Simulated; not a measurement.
# Magnetic state of AlFe3 from several starts, part 2 of 2

A self-consistent run ends on one state, which hangs on the start. Several orders of AlFe3 are therefore started and their energies compared.

Plane-wave spin-polarised DFT; first run at LDA; each input names its own settings.

So far, largest site moment (μB): step 2 (start 1: ferro +++) 2.36; step 3 (run 2 (ferri +−−)) 2.36; step 4 (order 3, typed as antiferro q=(0,1/2,1/2) +−+−−+) 2.30.

**5. Start 4: antiferro q=(0,0,1/2) +−−+−+**

Level of this step: LDA; plane-wave spin-polarised DFT, collinear, default PAW files, self-consistent single point.

A self-consistent run from these starting moments shows which magnetic state they lead to.

The cell is doubled to 8 atoms to hold this order.

This run holds the same structure in another cell (b 8.166 → 4.083 Å, c 7.072 → 8.166 Å, α 30.0 → 60.0°, β 54.7 → 60.0°).

input.yaml reads:

```yaml
crystal:
  lattice:
    - [0.0, 2.8871421494, 2.8871421494]
    - [2.8871421494, 0.0, 2.8871421494]
    - [5.7742842988, 5.7742842988, 0.0]
  atoms:
    - { symbol: Al, position: [0.0, 0.0, 0.0] }
    - { symbol: Al, position: [0.0, 0.0, 0.5] }
    - { symbol: Fe, position: [0.5, 0.5, 0.25], spin: 2.8 }
    - { symbol: Fe, position: [0.5, 0.5, 0.75], spin: -2.8 }
    - { symbol: Fe, position: [0.25, 0.25, 0.125], spin: -2.8 }
    - { symbol: Fe, position: [0.25, 0.25, 0.625], spin: 2.8 }
    - { symbol: Fe, position: [0.75, 0.75, 0.375], spin: -2.8 }
    - { symbol: Fe, position: [0.75, 0.75, 0.875], spin: 2.8 }
magnetization:
  spin_polarized: true
kpoints:
  mp_grid: { grid: [14, 14, 7] }
hamiltonian:
  xc: lda
scf:
  occupations: { method: fermi_dirac, width: 0.1 }
  lower_state_search: "off"
checkpoint:
  write: ground.run
  compress: false
  write_wavefunctions: false
  write_every: 100000
```

Command:

```bash
$ dft run input.yaml --threads 2 --pin off --max-ram 5120MiB --backend cpu --events-out ev --progress --plain --runs-dir out
```

Numbers of over 12 decimals in the logs are rounded to 6 here.

Output:

```text
[...]
Crystal: 8 atoms, lattice volume = 96.264 Å³
Basis set: ecut = 420 eV, 1901 PW (Γ)
Bands: 72, of which v1, the nominal top of the filled ones, is band 51 counted from 1 (50 counted from 0)
Symmetry: 12 space group operations
[...]
k-points: 144 of 1372
[...]
Starting moments: Σ|m| = 16.8 μB on 6 of 8 sites
[...]
Per-site moments (μB) at R_I (Å): [(2.302576973528942e-17, 1.031390), (-2.817876126020517e-17, 1.031390), (2.347595, 1.031390), (-2.347595, 1.031390), (1.347319, 1.031390), (-1.347319, 1.031390), (1.347319, 1.031390), (-1.347319, 1.031390)]
Free energy (F): -27546.427206 eV
[...]
Internal energy: -27546.148024 eV  (E = F + TS)
E sigma→0 (E₀):  -27546.287615 eV
Entropy (-TS):   -0.279183 eV (-34.898 meV/atom)
Fermi energy:    15.397593 eV
[...]
[key lines of the parts left out:]
SCF converged after 40 iterations
Magnetization: 0.0000 μB (51.0000 up, 51.0000 down)
```

The job ended after 83 s (2 threads of Arm Neoverse V2, shared host; peak memory 1.2 GiB).

The run ends antiferromagnetic, with moments up to 2.35 μB; some typed moments turned over, 34.5 meV an atom above the first run in free energy.

**6. Order 5, typed as antiferro q=(0,0,1/2) +−+−+−**

The cell is doubled to 8 atoms to hold this order.

input.yaml, the sections that differ from step 5:

```yaml
crystal:
  lattice:
    - [0.0, 2.8871421494, 2.8871421494]
    - [2.8871421494, 0.0, 2.8871421494]
    - [5.7742842988, 5.7742842988, 0.0]
  atoms:
    - { symbol: Al, position: [0.0, 0.0, 0.0] }
    - { symbol: Al, position: [0.0, 0.0, 0.5] }
    - { symbol: Fe, position: [0.5, 0.5, 0.25], spin: 2.8 }
    - { symbol: Fe, position: [0.5, 0.5, 0.75], spin: -2.8 }
    - { symbol: Fe, position: [0.25, 0.25, 0.125], spin: 2.8 }
    - { symbol: Fe, position: [0.25, 0.25, 0.625], spin: -2.8 }
    - { symbol: Fe, position: [0.75, 0.75, 0.375], spin: 2.8 }
    - { symbol: Fe, position: [0.75, 0.75, 0.875], spin: -2.8 }
# magnetization, kpoints, hamiltonian, scf, checkpoint: as in step 5
```

Output:

```text
[...]
Crystal: 8 atoms, lattice volume = 96.264 Å³
Basis set: ecut = 420 eV, 1901 PW (Γ)
Bands: 72, of which v1, the nominal top of the filled ones, is band 51 counted from 1 (50 counted from 0)
Symmetry: 12 space group operations
[...]
k-points: 144 of 1372
[...]
Starting moments: Σ|m| = 16.8 μB on 6 of 8 sites
[...]
Per-site moments (μB) at R_I (Å): [(-2.4991809054385214e-17, 1.031390), (1.9838344203338457e-17, 1.031390), (2.347595, 1.031390), (-2.347595, 1.031390), (1.347434, 1.031390), (-1.347434, 1.031390), (1.347434, 1.031390), (-1.347434, 1.031390)]
Free energy (F): -27546.427206 eV
[...]
Internal energy: -27546.148026 eV  (E = F + TS)
E sigma→0 (E₀):  -27546.287616 eV
Entropy (-TS):   -0.279180 eV (-34.898 meV/atom)
Fermi energy:    15.397613 eV
[...]
[key lines of the parts left out:]
SCF converged after 22 iterations
Magnetization: 0.0000 μB (51.0000 up, 51.0000 down)
```

Run time: 46 s. Hardware: 2 threads; peak memory 1.2 GiB; 91 s of CPU time.

The run ends antiferromagnetic, with moments up to 2.35 μB, 34.5 meV an atom above the first run in free energy.

**7. Ranking**

Lowest of the starts tried; no proof of the ground state; «order kept» is no where a typed moment turned over or fell under 0.15 μB. Ranking, by row:

| typed order | final state | order kept | energy over the lowest (meV an atom) | energy (meV a magnetic atom) | largest moment (μB) | net moment (μB a cell) | atoms |
| --- | --- | --- | --- | --- | --- | --- | --- |
| ferro +++ | ferromagnetic | yes | 0 | 0 | 2.359 | 5.823 | 4 |
| ferri +-- | ferromagnetic | no | 0 | 0 | 2.359 | 5.823 | 4 |
| antiferro q=(0,0,1/2) +-+-+- | antiferromagnetic | yes | 34.5 | 45.99 | 2.348 | 0 | 8 |
| antiferro q=(0,0,1/2) +--+-+ | antiferromagnetic | no | 34.5 | 45.99 | 2.348 | 0 | 8 |
| antiferro q=(0,1/2,1/2) +-+--+ | antiferromagnetic | yes | 64.57 | 86.09 | 2.305 | 0 | 8 |

**8. Against a Heisenberg model**

Couplings from a run on the lowest state (constrained moments), the nearest shells, then any above a tenth of the largest J:

```
 pair  distance (Å)  mean J (meV)  range within the shell (meV)
Fe–Fe          2.50          21.9                             0
Fe–Fe          2.89          7.79                             0
Fe–Fe          4.08        -0.979                          0.93
Fe–Fe          4.79         0.332                             0
Fe–Fe          5.00         -3.40                           1.3
Fe–Fe          5.77        -0.822                           2.0
Fe–Fe          6.29         0.541                             0
Fe–Fe          6.46        0.0348                             0
```

With E = −Σ J e·e over ordered pairs, summed pair by pair out to 7.50 Å, the orders cost (meV a magnetic atom):

```
                   typed order  self-consistent  from the couplings
                     ferro +++              0.0                 0.0
  antiferro q=(0,0,1/2) +-+-+-             46.0                59.9
antiferro q=(0,1/2,1/2) +-+--+             86.1                92.9
```

**9. What came out**

| Quantity | Value |
| --- | --- |
| lowest state found | ferromagnetic (typed ferro +++) |
| largest site moment in that state | 2.36 μB |
| net moment a cell in that state | 5.82 μB |
| next state | antiferromagnetic, 46.0 meV a magnetic atom higher |

What this shows: Of the runs that finished, the ferromagnetic state from the start «ferro +++» lies lowest, with moments up to 2.36 μB, 46 meV a magnetic atom below the next, an antiferromagnetic state. 2 of 5 starts lost or turned typed moments, so their energies belong to the state reached, not the one typed. The couplings rank the orders as the self-consistent runs do; the largest miss is 13.9 meV, on an order at 46.0 meV.

What this leaves open: Only free energies at a smearing of 0.1 eV are compared; with states at the Fermi level the differences shift at zero width. Only 3 distinct end states were reached, which is no proof of the ground state: further patterns and wavevectors are not in the ranking. The cell is a computed entry of a database, at its computed volume; whether it is the phase that this substance takes at low temperature was not checked, so the results belong to this structure alone. The program's own search for lower states was off in the run that this rests on.

[Logs and program files are shortened in this print: banners, set-up blocks, solver, clock and traceback lines can be left out without a mark of their own.]

[Logs are printed without paths, hosts, clocks, repeated set-up lines and the standing remarks that a program may print on its own settings, such as how far it seeks lower states.]

[Hosts, paths, dates, database ids (printed as entryN), source tags and the programs' standing remarks are cut or masked in the printed files.]

[Where a cell is said to come from a database of computed structures, the database is the Materials Project.]
